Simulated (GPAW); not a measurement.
**Magnetic state of Sr2Fe2S2OF2 from several starts**

A self-consistent run ends on one state, which hangs on the start. Several orders of Sr2Fe2S2OF2 are started in GPAW and their energies compared.

Calculated with GPAW 26.7.0; PBE with U = 4.5 eV on Fe d; plane waves with GPAW's PAW setups, scalar-relativistic.

### 1. The starting structure

It takes space group I4/mmm (No. 139, tetragonal). Conventional cell: a = 4.040 Å, b = 4.040 Å, c = 17.998 Å, α = 90.00°, β = 90.00°, γ = 90.00°. Nearest to Sr lie 4 F at 2.47 Å and 1 O at 3.08 Å and 4 S at 3.18 Å. Fe has 2 O at 2.02 Å and 4 S at 2.63 Å nearest. Nearest to S lie 4 Fe at 2.63 Å and 4 Sr at 3.18 Å. Nearest to O lie 4 Fe at 2.02 Å and 2 Sr at 3.08 Å. Nearest to F lie 4 Sr at 2.47 Å. Farther neighbours and most contacts between anions are not listed.

### 2. Start 1: ferro ++

Parallel moments need no larger cell; this start tests for a ferromagnetic state only. A Hubbard U of customary size acts on the open shell; it was not fitted to this crystal.

Input file order1.py:

```python
import json
import numpy as np
from ase import Atoms
from ase.parallel import paropen, parprint
from gpaw import GPAW

atoms = Atoms(['Sr', 'Sr', 'Fe', 'Fe', 'S', 'S', 'O', 'F', 'F'],
    cell=[[-2.02, 2.02, 8.999],
         [2.02, -2.02, 8.999],
         [2.02, 2.02, -8.999]],
    scaled_positions=[[0.671, 0.671, 0.0],
         [0.329, 0.329, 0.0],
         [0.0, 0.5, 0.5],
         [0.5, 0.0, 0.5],
         [0.09381, 0.09381, 0.0],
         [0.90619, 0.90619, 0.0],
         [0.5, 0.5, 0.0],
         [0.25, 0.75, 0.5],
         [0.75, 0.25, 0.5]],
    pbc=True,
    magmoms=[0.0, 0.0, 4.0, 4.0, 0.0, 0.0, 0.0, 0.0, 0.0])
atoms.calc = GPAW(mode={'name': 'pw', 'ecut': 700},
    xc='PBE',
    kpts={'size': (8, 8, 8), 'gamma': True},
    occupations={'name': 'fermi-dirac', 'width': 0.05},
    convergence={'density': 1e-05, 'energy': 1e-05},
    maxiter=200,
    setups={'Fe': ':d,4.5'},
    symmetry={'tolerance': 1e-4},
    txt='order1.txt')
e = atoms.get_potential_energy(force_consistent=True)
res = {'free_energy': e, 'energy_sigma0': atoms.get_potential_energy(), 'fermi_energy': atoms.calc.get_fermi_level()}
res['moments'] = atoms.get_magnetic_moments().tolist()
res['total'] = atoms.get_magnetic_moment()
parprint('site moments (muB):', np.round(res['moments'], 3))
parprint(f"total moment: {res['total']:.3f} muB")
parprint(f'free energy: {e:.6f} eV')
atoms.calc.write('order1.gpw')
with paropen('results.json', 'w') as f:
    json.dump(res, f)
```

Command:

```bash
$ OMP_NUM_THREADS=1 mpirun -n 8 gpaw python order1.py > order1.log
```

What it wrote:

```text
UserWarning: The angles between your unit-cell vectors are 155.3, 155.3 and 35.2 degrees.  Results may be wrong!  Please Niggli-reduce your unit-cell so that the angles are closer to 90 degrees:

  from ase.build import niggli_reduce
  niggli_reduce(atoms)

UserWarning: The angles between your unit-cell vectors are 155.3, 155.3 and 35.2 degrees.  Results may be wrong!  Please Niggli-reduce your unit-cell so that the angles are closer to 90 degrees:

  from ase.build import niggli_reduce
  niggli_reduce(atoms)

UserWarning: The angles between your unit-cell vectors are 155.3, 155.3 and 35.2 degrees.  Results may be wrong!  Please Niggli-reduce your unit-cell so that the angles are closer to 90 degrees:

  from ase.build import niggli_reduce
  niggli_reduce(atoms)

UserWarning: The angles between your unit-cell vectors are 155.3, 155.3 and 35.2 degrees.  Results may be wrong!  Please Niggli-reduce your unit-cell so that the angles are closer to 90 degrees:

  from ase.build import niggli_reduce
  niggli_reduce(atoms)

UserWarning: The angles between your unit-cell vectors are 155.3, 155.3 and 35.2 degrees.  Results may be wrong!  Please Niggli-reduce your unit-cell so that the angles are closer to 90 degrees:

  from ase.build import niggli_reduce
  niggli_reduce(atoms)

UserWarning: The angles between your unit-cell vectors are 155.3, 155.3 and 35.2 degrees.  Results may be wrong!  Please Niggli-reduce your unit-cell so that the angles are closer to 90 degrees:

  from ase.build import niggli_reduce
  niggli_reduce(atoms)

UserWarning: The angles between your unit-cell vectors are 155.3, 155.3 and 35.2 degrees.  Results may be wrong!  Please Niggli-reduce your unit-cell so that the angles are closer to 90 degrees:

  from ase.build import niggli_reduce
  niggli_reduce(atoms)

UserWarning: The angles between your unit-cell vectors are 155.3, 155.3 and 35.2 degrees.  Results may be wrong!  Please Niggli-reduce your unit-cell so that the angles are closer to 90 degrees:

  from ase.build import niggli_reduce
  niggli_reduce(atoms)

site moments (muB): [7.000e-03 7.000e-03 3.575e+00 3.575e+00 8.900e-02 8.900e-02 1.370e-01
 2.000e-03 2.000e-03]
total moment: 8.000 muB
free energy: -54.780223 eV

--- order1.txt ---
Input parameters:
  mode=PW(ecut=700),
  convergence={'density': 1e-05, 'energy': 1e-05},
  kpts=MonkhorstPack(size=(8, 8, 8), gamma=True),
  maxiter=200,
  occupations=Occupations(name='fermi-dirac', width=0.05),
  setups={'Fe': ':d,4.5'},
  symmetry=Symmetry(tolerance=0.0001),
  xc=XC(name='PBE')

Diagonalizing LCAO Hamiltonian
Converting LCAO to pw mode

       S

       Sr

       O

       SrF

            F

       S
         Fe
            Fe

Atoms  # Å, Bohr magnetons
|   | symbol |         x |         y |         z |    initial magnetic moments |
|---|--------|-----------|-----------|-----------|-----------------------------|
| 0 |     Sr |  0.000000 | -0.000000 | 12.076658 | ( 0.0000,  0.0000,  0.0000) |
| 1 |     Sr | -0.000000 |  0.000000 |  5.921342 | ( 0.0000,  0.0000,  0.0000) |
| 2 |     Fe |  2.020000 |  0.000000 |  0.000000 | ( 0.0000,  0.0000,  4.0000) |
| 3 |     Fe |  0.000000 |  2.020000 |  0.000000 | ( 0.0000,  0.0000,  4.0000) |
| 4 |      S |  0.000000 | -0.000000 |  1.688392 | ( 0.0000,  0.0000,  0.0000) |
| 5 |      S |  0.000000 | -0.000000 | 16.309608 | ( 0.0000,  0.0000,  0.0000) |
| 6 |      O |  0.000000 |  0.000000 |  8.999000 | ( 0.0000,  0.0000,  0.0000) |
| 7 |      F |  2.020000 |  0.000000 |  4.499500 | ( 0.0000,  0.0000,  0.0000) |
| 8 |      F | -0.000000 |  2.020000 |  4.499500 | ( 0.0000,  0.0000,  0.0000) |

Unit cell  # Å
| periodic |         x |         y |         z |  lengths |     angles |
|----------|-----------|-----------|-----------|----------|------------|
|      yes | -2.020000 |  2.020000 |  8.999000 | 9.441547 | 155.292368 |
|      yes |  2.020000 | -2.020000 |  8.999000 | 9.441547 | 155.292368 |
|      yes |  2.020000 |  2.020000 | -8.999000 | 9.441547 |  35.223837 |

Number of symmetries: 16

BZ-sampling:
  Number of BZ points: 512
  Number of IBZ points: 59

  Monkhorst-Pack size: [8, 8, 8]
  Monkhorst-Pack shift: [0.0625, 0.0625, 0.0625]

K-points  # in reciprocal-cell coordinates
|     |                                coordinates |     weight |
|-----|--------------------------------------------|------------|
|   0 | (  0.00000000,   0.00000000,   0.00000000) | 0.00195312 |
|   1 | (  0.12500000,  -0.12500000,   0.00000000) | 0.00781250 |
|   2 | (  0.12500000,  -0.12500000,   0.12500000) | 0.00781250 |
|   3 | (  0.12500000,   0.00000000,   0.00000000) | 0.01562500 |
|   4 | (  0.12500000,   0.12500000,  -0.12500000) | 0.00390625 |
|   5 | (  0.25000000,  -0.25000000,   0.00000000) | 0.00781250 |
|   6 | (  0.25000000,  -0.25000000,   0.12500000) | 0.01562500 |
|   7 | (  0.25000000,  -0.25000000,   0.25000000) | 0.00781250 |
|   8 | (  0.25000000,  -0.12500000,   0.00000000) | 0.03125000 |
|   9 | (  0.25000000,  -0.12500000,   0.12500000) | 0.01562500 |
| ... |                                            |            |
|  58 | (  0.50000000,   0.50000000,   0.50000000) | 0.00195312 |

Plane wave coefficients: 6215
Cutoff: 700.0 eV

Spin-components: 2 (collinear spins)
Bands:           48
Projectors:      47
Spin-degeneracy: 1
Datatype:        complex128

Parallelization:
  kpt:    8
  domain: 1
  band:   1

Density:
  Valence electrons: 68.0
  Components: 2
  Grid points: [60 60 60]
  Charge: 0.0  # |e|

Potential:
  Grid points: [60 60 60]

species:
  Sr:
    name:    Strontium
    Z:       38.0
    valence: 10
    core:    28
    charge:  0.0  # [|e|]
    compensation charges:
      type: gauss
      rc: 0.40  # [Å]
      lmax: 2
    cutoffs:
      filter: 2.39  # [Å]
      core: 1.85  # [Å]
    projectors
    | kind |    occ | energy [eV] | rcut [Å] |
    |------|--------|-------------|----------|
    |   4s |  2.000 |     -40.883 |    1.291 |
    |   5s |  2.000 |      -3.525 |    1.291 |
    |   4p |  6.000 |     -22.826 |    1.291 |
    |    p |        |       4.386 |    1.291 |
    |    d |        |       0.000 |    1.254 |

    Using partial waves for Sr as LCAO basis

  Fe:
    name:    Iron
    Z:       26.0
    valence: 8
    core:    18
    charge:  0.0  # [|e|]
    Hubbard: {U: 4.5,  # eV
              l: 2,
              scale: True}
    compensation charges:
      type: gauss
      rc: 0.33  # [Å]
      lmax: 2
    cutoffs:
      filter: 2.06  # [Å]
      core: 2.67  # [Å]
    projectors
    | kind |    occ | energy [eV] | rcut [Å] |
    |------|--------|-------------|----------|
    |   4s |  2.000 |      -5.291 |    1.164 |
    |   4p |  0.000 |      -1.326 |    1.058 |
    |   3d |  6.000 |      -7.505 |    1.058 |
    |    s |        |      21.920 |    1.164 |
    |    p |        |      25.885 |    1.058 |
    |    d |        |      19.706 |    1.058 |

    Using partial waves for Fe as LCAO basis

  S:
    name:    Sulfur
    Z:       16.0
    valence: 6
    core:    10
    charge:  0.0  # [|e|]
    compensation charges:
      type: gauss
      rc: 0.24  # [Å]
      lmax: 2
    cutoffs:
      filter: 1.77  # [Å]
      core: 1.66  # [Å]
    projectors
    | kind |    occ | energy [eV] | rcut [Å] |
    |------|--------|-------------|----------|
    |   3s |  2.000 |     -17.254 |    0.974 |
    |   3p |  4.000 |      -7.008 |    0.979 |
    |    s |        |       9.957 |    0.974 |
    |    p |        |      20.203 |    0.979 |
    |    d |        |       0.000 |    0.900 |

    Using partial waves for S as LCAO basis

  O:
    name:    Oxygen
    Z:       8.0
    valence: 6
    core:    2
    charge:  0.0  # [|e|]
    compensation charges:
      type: gauss
      rc: 0.21  # [Å]
      lmax: 2
    cutoffs:
      filter: 1.17  # [Å]
      core: 0.83  # [Å]
    projectors
    | kind |    occ | energy [eV] | rcut [Å] |
    |------|--------|-------------|----------|
    |   2s |  2.000 |     -23.961 |    0.688 |
    |   2p |  4.000 |      -9.029 |    0.598 |
    |    s |        |       3.251 |    0.688 |
    |    p |        |      18.182 |    0.598 |
    |    d |        |       0.000 |    0.619 |

    Using partial waves for O as LCAO basis

  F:
    name:    Fluorine
    Z:       9.0
    valence: 7
    core:    2
    charge:  0.0  # [|e|]
    compensation charges:
      type: gauss
      rc: 0.20  # [Å]
      lmax: 2
    cutoffs:
      filter: 1.14  # [Å]
      core: 0.74  # [Å]
    projectors
    | kind |    occ | energy [eV] | rcut [Å] |
    |------|--------|-------------|----------|
    |   2s |  2.000 |     -29.898 |    0.635 |
    |   2p |  5.000 |     -11.110 |    0.635 |
    |    s |        |      -2.687 |    0.635 |
    |    p |        |      16.102 |    0.635 |
    |    d |        |       0.000 |    0.635 |

    Using partial waves for F as LCAO basis

Reference energy: -271416.702882  # eV

eigensolver:
  PPCG
  Converge bands: occupied
  niter=2

density mixing:
  MSR1-Mixer
  Pratt-step length: 0.05
  Maximum mixing coefficient: 0.75
  Old densities: 10
  SVD Regularization: 0.005
  Good broyden scale: 1.0
  Trust region scale: 1.0
  Backstep threshold: 4.0
  History deletion threshold: 6.0
  Fourier metric: weight=20.0, sigma=0.015

occupation numbers:
  Fermi-Dirac:
    width: 0.0500  # eV

poisson solver:
  ecut: 5600.0  # eV

xc functional:
  name: PBE with 2 nearest neighbor stencil

convergence criteria:
- Maximum integral of absolute [dens]ity change: 1e-05 electrons / valence electron
- Maximum [total energy] change in last 3 cyles: 1e-05 eV / valence electron
- Maximum integral of absolute [eigenst]ate change: 4e-08 eV^2 / valence electron
maximum number of iterations: 200

SCF iterations
|iter     |      energy | eigst |  dens |  magmom |
|---------|-------------|-------|-------|---------|
|iter:   1|       0s |  -54.607687 | +0.19 |       |  +8.0196|
|iter:   2|      23s |  -54.251712 | -1.10 | -1.00 |  +8.0186|
|iter:   3|      46s |  -53.895928 | -0.44 | -1.04 |  +8.0097|
|iter:   4|      70s |  -53.452263 | -1.47 | -1.24 |  +8.0075|
|iter:   5|      93s |  -53.876997 | -2.10 | -1.46 |  +8.0035|
|iter:   6|     116s |  -54.490458 | -2.19 | -1.65 |  +8.0004|
|iter:   7|     140s |  -54.767384 | -2.00 | -1.92 |  +7.9985|
|iter:   8|     163s |  -54.770991 | -2.78 | -2.04 |  +7.9997|
|iter:   9|     187s |  -54.772769 | -3.80 | -2.44 |  +8.0001|
|iter:  10|     210s |  -54.778923 | -3.29 | -2.65 |  +8.0000|
|iter:  11|     233s |  -54.780057 | -4.65 | -3.05 |  +8.0000|
|iter:  12|     257s |  -54.780158 | -5.43 | -3.55 |  +8.0000|
|iter:  13|     281s |  -54.780194c| -5.71 | -3.85 |  +8.0000|
|iter:  14|     304s |  -54.780205c| -6.06 | -4.02 |  +8.0000|
|iter:  15|     328s |  -54.780222c| -6.13 | -4.04 |  +8.0000|
|iter:  16|     351s |  -54.780223c| -6.81 | -4.54 |  +8.0000|
|iter:  17|     367s |  -54.780223c| -7.52c| -4.82 |  +8.0000|
|iter:  18|     378s |  -54.780223c| -7.82c| -5.07c|  +8.0000|

Converged in 18 steps
Energy contributions relative to reference atoms: (reference = -271416.702882)

Energy contributions:
  Kinetic:         113.331821
  Coulomb:         -98.007769
  Zero:              0.078773
  External:          0.000000
  Xc:              -70.183047
  Entropy:          -0.000000
  Spinorbit:         0.000000
  ----------------------------
  Free energy:     -54.780223
  Extrapolated:    -54.780223

dipole moment: (-34.456871, -34.456871, 110.503134)  # |e|*Ang

Total magnetic moment: (0.000000, 0.000000, 8.000000)

Local magnetic moments
|        x |        y |        z |
|----------|----------|----------|
| 0.000000 | 0.000000 | 0.006708 |  # Sr   0
| 0.000000 | 0.000000 | 0.006708 |  # Sr   1
| 0.000000 | 0.000000 | 3.575144 |  # Fe   2
| 0.000000 | 0.000000 | 3.575144 |  # Fe   3
| 0.000000 | 0.000000 | 0.089336 |  # S    4
| 0.000000 | 0.000000 | 0.089336 |  # S    5
| 0.000000 | 0.000000 | 0.136619 |  # O    6
| 0.000000 | 0.000000 | 0.002188 |  # F    7
| 0.000000 | 0.000000 | 0.002188 |  # F    8

Fermi level: 6.764
Eigenvalues  # (at kpt = [0.000, 0.000, 0.000])
| band index |      eig [eV] | occ [0-1] |      eig [eV] | occ [0-1] |
|------------|---------------|-----------|---------------|-----------|
|          0 |       -27.873 |     1.000 |       -27.867 |     1.000 |
|        ... |               |           |               |           |
|         26 |         1.877 |     1.000 |         4.857 |     1.000 |
|         27 |         2.028 |     1.000 |         5.065 |     1.000 |
|         28 |         2.180 |     1.000 |         5.265 |     1.000 |
|         29 |         2.180 |     1.000 |         5.284 |     1.000 |
|         30 |         2.448 |     1.000 |         7.502 |     0.000 |
|         31 |         2.986 |     1.000 |         8.935 |     0.000 |
|         32 |         4.076 |     1.000 |         9.440 |     0.000 |
|         33 |         4.696 |     1.000 |         9.505 |     0.000 |
|         34 |         4.696 |     1.000 |         9.505 |     0.000 |
|         35 |         5.146 |     1.000 |         9.592 |     0.000 |
|         36 |         5.635 |     1.000 |        10.422 |     0.000 |
|         37 |         5.635 |     1.000 |        10.689 |     0.000 |
|         38 |         9.209 |     0.000 |        10.738 |     0.000 |
|         39 |         9.484 |     0.000 |        10.738 |     0.000 |
|         40 |         9.689 |     0.000 |        11.005 |     0.000 |
|         41 |        11.272 |     0.000 |        11.412 |     0.000 |
|        ... |               |           |               |           |
|         47 |        14.211 |     0.000 |        14.395 |     0.000 |

Gap: 1.578 eV
Transition (v -> c):
  (s=0, k=54, n=37, [0.50, 0.50, 0.00]) -> (s=1, k=0, n=30, [0.00, 0.00, 0.00])
Direct/indirect transitions are different
Direct gap: 1.839 eV
Transition at: (s=0->1, k=58, n=37, [0.50, 0.50, 0.50])
```

Wall time 7 min (8 MPI ranks of Arm Neoverse V2, shared host); peak memory 6.8 GiB; 53 min of CPU time.

The program warns that the cell vectors are strongly skewed. A reduced cell would be the safer input.

Spin moment in the augmentation sphere by atom:

```
atom  spin moment in the augmentation sphere (μB)
 Sr1                                         0.01
 Sr2                                         0.01
 Fe3                                         3.58
 Fe4                                         3.58
  S5                                         0.09
  S6                                         0.09
  O7                                         0.14
  F8                                         0.00
  F9                                         0.00
```

Numbers from this step:

```yaml
magnetization: 8 μB
final_state: ferromagnetic
```

After 18 cycles the largest moment stands at 3.58 μB.

(Continued in part 2 of 2.)

[Logs and program files are shortened in this print: banners, set-up blocks, solver, clock and traceback lines can be left out without a mark of their own.]

[Logs are printed without paths, hosts, clocks, repeated set-up lines and the standing remarks that a program may print on its own settings, such as how far it seeks lower states.]

[Hosts, paths, dates, database ids (printed as entryN), source tags and the programs' standing remarks are cut or masked in the printed files.]

[Where a cell is said to come from a database of computed structures, the database is the Materials Project.]
